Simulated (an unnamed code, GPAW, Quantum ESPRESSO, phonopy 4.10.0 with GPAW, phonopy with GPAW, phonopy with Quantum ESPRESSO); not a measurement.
# PbSe (Clausthalite): what a setting does to phonons from forces, part 2 of 2

Which setting is enough for the force constants of PbSe (Clausthalite)?

Quantum ESPRESSO 7.5; DFT PBE, plane waves, GBRV ultrasoft pseudopotentials (first level; the others are named where they enter).

So far, highest optical zone-centre mode (no LO-TO term) (cm⁻¹): step 5 (force constants by phonopy, Quantum ESPRESSO PBE (own cell)) 25.8; step 7 (force constants by phonopy, basis dzp, PBE, phonopy 4.10.0 with GPAW) 46.2.

## Step 9: Forces on displaced atoms, basis sz(dzp)

Atomic orbitals (sz(dzp)) on a grid make a smaller and less complete basis than plane waves.

This step: DFT PBE, scalar-relativistic, numerical atomic orbitals (sz(dzp)), GPAW PAW setups (GPAW 26.7.0).

The input, forces.py:

```python
import os
import numpy as np
from ase.io import read, write
from gpaw import GPAW, FermiDirac
from glob import glob
from ase.parallel import parprint, world

def calculator(label):
    return GPAW(mode='lcao', basis='sz(dzp)', h=0.14, xc='PBE', kpts={'size': (8, 8, 8), 'gamma': True},
                occupations=FermiDirac(0.01), convergence={'density': 1e-7}, maxiter=200, txt=label + '.txt')

forces = []
for name in sorted(glob('POSCAR-*')):
    atoms = read(name, format='vasp')
    atoms.calc = calculator(name.replace('POSCAR', 'disp'))
    forces.append(atoms.get_forces())
    parprint(name, 'energy', round(atoms.get_potential_energy(), 6), 'eV  largest force', round(float(abs(forces[-1]).max()), 5), 'eV/A', flush=True)
if world.rank == 0:
    np.save('forces.npy', np.array(forces))
```

The input, POSCAR:

```
Pb Se
 1.0000000000000000
    -3.1065279000000010    0.0000000000000000    3.1065279000000001
     0.0000000000000000    3.1065279000000015    3.1065279000000001
    -3.1065279000000010    3.1065279000000015    0.0000000000000000
 Pb  Se 
   1   1
Direct
 -0.0000000000000000  0.0000000000000000 -0.0000000000000000
  0.5000000000000000  0.4999999999999999  0.5000000000000000
```

The input, displace.py:

```python
import phonopy
from phonopy.interface.calculator import read_crystal_structure, write_supercells_with_displacements

cell, info = read_crystal_structure('POSCAR', interface_mode='vasp')
ph = phonopy.Phonopy(cell, supercell_matrix=[1, 1, 1], primitive_matrix='P')
ph.generate_displacements(distance=0.02)
write_supercells_with_displacements('vasp', ph.supercell, ph.supercells_with_displacements)
ph.save('phonopy_disp.yaml')
print(len(ph.supercells_with_displacements), 'displaced supercells of', len(ph.supercell), 'atoms')
```

The run is started by

```bash
> python displace.py
> mpirun -n 4 gpaw python forces.py
```

What it wrote:

```text
POSCAR-001 energy -7.066654 eV  largest force 0.00862 eV/A
POSCAR-002 energy -7.066184 eV  largest force 0.01355 eV/A
```

The largest force components lie between 0.0086 and 0.014 eV/Å. Moving one of two atoms equals moving the other the opposite way, so to first order the two forces should match; they don't, which points to a grid ripple or an electronic state that jumps, and the modes from them can't be trusted. The forces don't sum to zero: up to 0.0049 eV/Å is left over, a ripple of the grid that the frequencies inherit.

## Step 10: From forces to phonons, basis sz(dzp)

The input, phonons.py:

```python
import numpy as np
import phonopy

ph = phonopy.load('phonopy_disp.yaml', produce_fc=False, is_nac=False)
f = np.load('forces.npy')
ph.forces = f - f.mean(axis=1, keepdims=True)
ph.produce_force_constants()
ph.symmetrize_force_constants()
ph.run_qpoints([[0, 0, 0]])
print('THz', np.round(ph.qpoints.frequencies[0], 3))
ph.set_irreps([0, 0, 0], degeneracy_tolerance=0.05)
ph.show_irreps()
```

The run is started by

```bash
> python phonons.py
```

What it wrote:

```text
THz [-0.     0.     0.     1.621  1.621  1.621]

-------------------------------
  Irreducible representations
-------------------------------
q-point: [0. 0. 0.]
Point group: m-3m
Point group at q-point: m-3m

Original rotation matrices:

     1         2         3         4         5         6
 --------  --------  --------  --------  --------  --------
  1  0  0  -1  0  0   1  1  1  -1 -1 -1   0  1  0   0 -1  0
  0  1  0   0 -1  0   0  0 -1   0  0  1   1  0  0  -1  0  0
  0  0  1   0  0 -1  -1  0  0   1  0  0  -1 -1 -1   1  1  1

     7         8         9        10        11        12
 --------  --------  --------  --------  --------  --------
[...]
13        14        15        16        17        18
 --------  --------  --------  --------  --------  --------
[...]
37        38        39        40        41        42
[...]
43        44        45        46        47        48
[...]
Transformation matrix:

-0.500  0.000 -0.500
 0.000  0.500  0.500
 0.500  0.500  0.000

[...]
C4        S4       C4^2       sgh       C2        sgd
[...]
C4^2       sgh       C2        sgd       C3        S6
[...]
C2        sgd       C3        S6        C4        S4
[...]
C3        S6        C2        sgd       C3        S6
[...]
C4        S4        C3        S6        C4        S4
[...]
C3        S6        C2        sgd       C3        S6
 --------  --------  --------  --------  --------  --------
[...]
C2        sgd       C3        S6        C4        S4
 --------  --------  --------  --------  --------  --------
[...]
0  0 -1   0  0  1   0  0 -1   0  0  1   0  0 -1   0  0  1
  0 -1  0   0  1  0  -1  0  0   1  0  0   0  1  0   0 -1  0

Character table:

  1 (  -0.000): T1u
    ( 3,   0.0) ( 3, 180.0) ( 1,   0.0) ( 1, 180.0) ( 1, 180.0) ( 1,   0.0)
    ( 1,   0.0) ( 1, 180.0) ( 1, 180.0) ( 1,   0.0) ( 1, 180.0) ( 1,   0.0)
    ( 1, 180.0) ( 1,   0.0) ( 1, 180.0) ( 1,   0.0) ( 0,   0.0) ( 0,   0.0)
[...]
4 (   1.621): T1u
[...]
( 0,   0.0) ( 0,   0.0) ( 1, 180.0) ( 1,   0.0) ( 0,   0.0) ( 0,   0.0)
    ( 1, 180.0) ( 1,   0.0) ( 0,   0.0) ( 0,   0.0) ( 1,   0.0) ( 1, 180.0)
```

The highest optical mode goes from 26 cm⁻¹ in the first run to 54 cm⁻¹ in the same cell.

## Step 11: The two compared: Quantum ESPRESSO PBE GBRV ultrasoft 40 (own cell) and GPAW PBE sz(dzp)

Worked out from the results:

- root-mean-square difference: 28.33 cm⁻¹
- largest difference: 28.33 cm⁻¹

Optical modes, paired by symmetry label. Frequencies side by side, by row:

```tsv
q (reciprocal lattice)	mode	Quantum ESPRESSO PBE GBRV ultrasoft 40 (own cell) (cm⁻¹)	GPAW PBE sz(dzp) (cm⁻¹)
0 0 0	4	25.75	54.08
0 0 0	5	25.75	54.08
0 0 0	6	25.75	54.08
```

The largest difference on the solved modes is 28.3 cm⁻¹, 110 % of the first level's highest frequency, on a mode that goes from 26 to 54 cm⁻¹.

## Step 12: Forces on displaced atoms, basis szp(dzp)

Atomic orbitals (szp(dzp)) on a grid make a smaller and less complete basis than plane waves.

This step: DFT PBE, scalar-relativistic, numerical atomic orbitals (szp(dzp)), GPAW PAW setups (GPAW 26.7.0).

forces.py, as its differences from that of step 9:

```diff
@@ -8,3 +8,3 @@
 def calculator(label):
-    return GPAW(mode='lcao', basis='sz(dzp)', h=0.14, xc='PBE', kpts={'size': (8, 8, 8), 'gamma': True},
+    return GPAW(mode='lcao', basis='szp(dzp)', h=0.14, xc='PBE', kpts={'size': (8, 8, 8), 'gamma': True},
                 occupations=FermiDirac(0.01), convergence={'density': 1e-7}, maxiter=200, txt=label + '.txt')
```

POSCAR is that of step 9.

displace.py is that of step 9.

The run is started by

```bash
> python displace.py
> mpirun -n 4 gpaw python forces.py
```

What it wrote:

```text
POSCAR-001 energy -7.519182 eV  largest force 0.00546 eV/A
POSCAR-002 energy -7.518706 eV  largest force 0.01055 eV/A
```

The largest force components lie between 0.0055 and 0.011 eV/Å. Moving one of two atoms equals moving the other the opposite way, so to first order the two forces should match; they don't, which points to a grid ripple or an electronic state that jumps, and the modes from them can't be trusted. The forces don't sum to zero: up to 0.0051 eV/Å is left over, a ripple of the grid that the frequencies inherit.

## Step 13: From forces to phonons, basis szp(dzp)

phonons.py is that of step 10.

The run is started by

```bash
> python phonons.py
```

What it wrote:

```text
THz [-0.    -0.     0.     1.295  1.295  1.295]

-------------------------------
  Irreducible representations
-------------------------------
q-point: [0. 0. 0.]
Point group: m-3m
Point group at q-point: m-3m

Original rotation matrices:

     1         2         3         4         5         6
 --------  --------  --------  --------  --------  --------
  1  0  0  -1  0  0   1  1  1  -1 -1 -1   0  1  0   0 -1  0
  0  1  0   0 -1  0   0  0 -1   0  0  1   1  0  0  -1  0  0
  0  0  1   0  0 -1  -1  0  0   1  0  0  -1 -1 -1   1  1  1

     7         8         9        10        11        12
 --------  --------  --------  --------  --------  --------
[...]
13        14        15        16        17        18
 --------  --------  --------  --------  --------  --------
[...]
37        38        39        40        41        42
[...]
43        44        45        46        47        48
[...]
Transformation matrix:

-0.500  0.000 -0.500
 0.000  0.500  0.500
 0.500  0.500  0.000

[...]
C4        S4       C4^2       sgh       C2        sgd
[...]
C4^2       sgh       C2        sgd       C3        S6
[...]
C2        sgd       C3        S6        C4        S4
[...]
C3        S6        C2        sgd       C3        S6
[...]
C4        S4        C3        S6        C4        S4
[...]
C3        S6        C2        sgd       C3        S6
 --------  --------  --------  --------  --------  --------
[...]
C2        sgd       C3        S6        C4        S4
 --------  --------  --------  --------  --------  --------
[...]
0  0 -1   0  0  1   0  0 -1   0  0  1   0  0 -1   0  0  1
  0 -1  0   0  1  0  -1  0  0   1  0  0   0  1  0   0 -1  0

Character table:

  1 (  -0.000): T1u
    ( 3,   0.0) ( 3, 180.0) ( 1,   0.0) ( 1, 180.0) ( 1, 180.0) ( 1,   0.0)
    ( 1,   0.0) ( 1, 180.0) ( 1, 180.0) ( 1,   0.0) ( 1, 180.0) ( 1,   0.0)
    ( 1, 180.0) ( 1,   0.0) ( 1, 180.0) ( 1,   0.0) ( 0,   0.0) ( 0,   0.0)
[...]
4 (   1.295): T1u
[...]
( 0,   0.0) ( 0,   0.0) ( 1, 180.0) ( 1,   0.0) ( 0,   0.0) ( 0,   0.0)
    ( 1, 180.0) ( 1,   0.0) ( 0,   0.0) ( 0,   0.0) ( 1,   0.0) ( 1, 180.0)
```

The highest optical mode goes from 26 cm⁻¹ in the first run to 43 cm⁻¹ in the same cell.

## Step 14: The two compared: Quantum ESPRESSO PBE GBRV ultrasoft 40 (own cell) and GPAW PBE szp(dzp)

Numbers from this step:

- root-mean-square difference: 17.44 cm⁻¹
- largest difference: 17.44 cm⁻¹

Optical modes, paired by symmetry label. Frequencies side by side, by row:

```tsv
q (reciprocal lattice)	mode	Quantum ESPRESSO PBE GBRV ultrasoft 40 (own cell) (cm⁻¹)	GPAW PBE szp(dzp) (cm⁻¹)
0 0 0	4	25.75	43.19
0 0 0	5	25.75	43.19
0 0 0	6	25.75	43.19
```

The largest difference on the solved modes is 17.4 cm⁻¹, 68 % of the first level's highest frequency, on a mode that goes from 26 to 43 cm⁻¹.

## Step 15: Displaced cells, basis dz(dzp)

Atomic orbitals (dz(dzp)) on a grid make a smaller and less complete basis than plane waves.

This step: DFT PBE, scalar-relativistic, numerical atomic orbitals (dz(dzp)), GPAW PAW setups (GPAW 26.7.0).

forces.py, as its differences from that of step 12:

```diff
@@ -8,3 +8,3 @@
 def calculator(label):
-    return GPAW(mode='lcao', basis='szp(dzp)', h=0.14, xc='PBE', kpts={'size': (8, 8, 8), 'gamma': True},
+    return GPAW(mode='lcao', basis='dz(dzp)', h=0.14, xc='PBE', kpts={'size': (8, 8, 8), 'gamma': True},
                 occupations=FermiDirac(0.01), convergence={'density': 1e-7}, maxiter=200, txt=label + '.txt')
```

POSCAR is that of step 12.

displace.py is that of step 12.

The run is started by

```bash
> python displace.py
> mpirun -n 4 gpaw python forces.py
```

What it wrote:

```text
POSCAR-001 energy -7.51196 eV  largest force 0.01004 eV/A
POSCAR-002 energy -7.511473 eV  largest force 0.01577 eV/A
```

The largest force components lie between 0.010 and 0.016 eV/Å. Moving one of two atoms equals moving the other the opposite way, so to first order the two forces should match; they don't, which points to a grid ripple or an electronic state that jumps, and the modes from them can't be trusted. The forces don't sum to zero: up to 0.0057 eV/Å is left over, a ripple of the grid that the frequencies inherit.

## Step 16: From forces to phonons, basis dz(dzp)

phonons.py is that of step 13.

The run is started by

```bash
> python phonons.py
```

What it wrote:

```text
THz [-0.     0.     0.     1.761  1.761  1.761]

-------------------------------
  Irreducible representations
-------------------------------
q-point: [0. 0. 0.]
Point group: m-3m
Point group at q-point: m-3m

Original rotation matrices:

     1         2         3         4         5         6
 --------  --------  --------  --------  --------  --------
  1  0  0  -1  0  0   1  1  1  -1 -1 -1   0  1  0   0 -1  0
  0  1  0   0 -1  0   0  0 -1   0  0  1   1  0  0  -1  0  0
  0  0  1   0  0 -1  -1  0  0   1  0  0  -1 -1 -1   1  1  1

     7         8         9        10        11        12
 --------  --------  --------  --------  --------  --------
[...]
13        14        15        16        17        18
 --------  --------  --------  --------  --------  --------
[...]
37        38        39        40        41        42
[...]
43        44        45        46        47        48
[...]
Transformation matrix:

-0.500  0.000 -0.500
 0.000  0.500  0.500
 0.500  0.500  0.000

[...]
C4        S4       C4^2       sgh       C2        sgd
[...]
C4^2       sgh       C2        sgd       C3        S6
[...]
C2        sgd       C3        S6        C4        S4
[...]
C3        S6        C2        sgd       C3        S6
[...]
C4        S4        C3        S6        C4        S4
[...]
C3        S6        C2        sgd       C3        S6
 --------  --------  --------  --------  --------  --------
[...]
C2        sgd       C3        S6        C4        S4
 --------  --------  --------  --------  --------  --------
[...]
0  0 -1   0  0  1   0  0 -1   0  0  1   0  0 -1   0  0  1
  0 -1  0   0  1  0  -1  0  0   1  0  0   0  1  0   0 -1  0

Character table:

  1 (  -0.000): T1u
    ( 3,   0.0) ( 3, 180.0) ( 1,   0.0) ( 1, 180.0) ( 1, 180.0) ( 1,   0.0)
    ( 1,   0.0) ( 1, 180.0) ( 1, 180.0) ( 1,   0.0) ( 1, 180.0) ( 1,   0.0)
    ( 1, 180.0) ( 1,   0.0) ( 1, 180.0) ( 1,   0.0) ( 0,   0.0) ( 0,   0.0)
[...]
4 (   1.761): T1u
[...]
( 0,   0.0) ( 0,   0.0) ( 1, 180.0) ( 1,   0.0) ( 0,   0.0) ( 0,   0.0)
    ( 1, 180.0) ( 1,   0.0) ( 0,   0.0) ( 0,   0.0) ( 1,   0.0) ( 1, 180.0)
```

The highest optical mode goes from 26 cm⁻¹ in the first run to 59 cm⁻¹ in the same cell.

## Step 17: The two compared: Quantum ESPRESSO PBE GBRV ultrasoft 40 (own cell) and GPAW PBE dz(dzp)

Worked out from the results:

```yaml
root_mean_square_difference: 33 cm⁻¹
largest_difference: 33 cm⁻¹
```

Optical modes, paired by symmetry label. Frequencies side by side, by row:

```tsv
q (reciprocal lattice)	mode	Quantum ESPRESSO PBE GBRV ultrasoft 40 (own cell) (cm⁻¹)	GPAW PBE dz(dzp) (cm⁻¹)
0 0 0	4	25.75	58.75
0 0 0	5	25.75	58.75
0 0 0	6	25.75	58.75
```

The largest difference on the solved modes is 33.0 cm⁻¹, 128 % of the first level's highest frequency, on a mode that goes from 26 to 59 cm⁻¹.

## Step 18: All levels side by side

Results are set side by side.

Optical modes at the zone centre, no LO-TO term. Levels:

```tsv
level	volume (Å³/atom)	highest (cm⁻¹)	median (cm⁻¹)	lowest optical (cm⁻¹)	imaginary modes
Quantum ESPRESSO PBE GBRV ultrasoft 40 (own cell)	29.98	25.8	25.8	25.8	0
GPAW PBE dzp	29.98	46.2	46.2	46.2	0
GPAW PBE sz(dzp)	29.98	54.1	54.1	54.1	0
GPAW PBE szp(dzp)	29.98	43.2	43.2	43.2	0
GPAW PBE dz(dzp)	29.98	58.8	58.8	58.8	0
```

The highest mode spans 25.8 to 58.8 cm⁻¹ over the rows.

## Step 19: Results

| Item | Value |
| --- | --- |
| space group after relaxation | Fm-3m |
| highest and lowest optical mode, Quantum ESPRESSO PBE GBRV ultrasoft 40 (own cell) | 26 and 26 cm⁻¹ |
| highest and lowest optical mode, GPAW PBE dzp | 46 and 46 cm⁻¹ |
| highest and lowest optical mode, GPAW PBE sz(dzp) | 54 and 54 cm⁻¹ |
| highest and lowest optical mode, GPAW PBE szp(dzp) | 43 and 43 cm⁻¹ |
| highest and lowest optical mode, GPAW PBE dz(dzp) | 59 and 59 cm⁻¹ |
| highest optical zone-centre mode (no LO-TO term) (first level) | 25.8 cm⁻¹ |

No other member holds the modes within 1 cm⁻¹ of GPAW PBE dzp; the nearest moves one by 3.0 cm⁻¹, so the series doesn't show convergence. Against the plane-wave reference GPAW PBE dzp misses by 79 % of its highest frequency (root mean square), an offset that the series doesn't resolve (program, basis, potentials). With Quantum ESPRESSO PBE the optical modes of PbSe (Clausthalite) at the zone centre lie at 26 cm⁻¹, so it is stable at Γ. Without the LO-TO term the highest polar mode is the transverse one. No row of the table has an imaginary mode at the zone centre; other wavevectors were not solved. All members share one cell. These are harmonic frequencies at zero temperature: anharmonic shifts and linewidths and thermal expansion are left out. Spin-orbit coupling is left out, which can matter for the heavy elements here.

[Host names and launcher messages were left out of these logs when they were recorded.]

[Logs are printed without paths, hosts, clocks, repeated set-up lines and the standing remarks that a program may print on its own settings, such as how far it seeks lower states.]

[Hosts, paths, dates, database ids (printed as entryN), source tags and the programs' standing remarks are cut or masked in the printed files.]
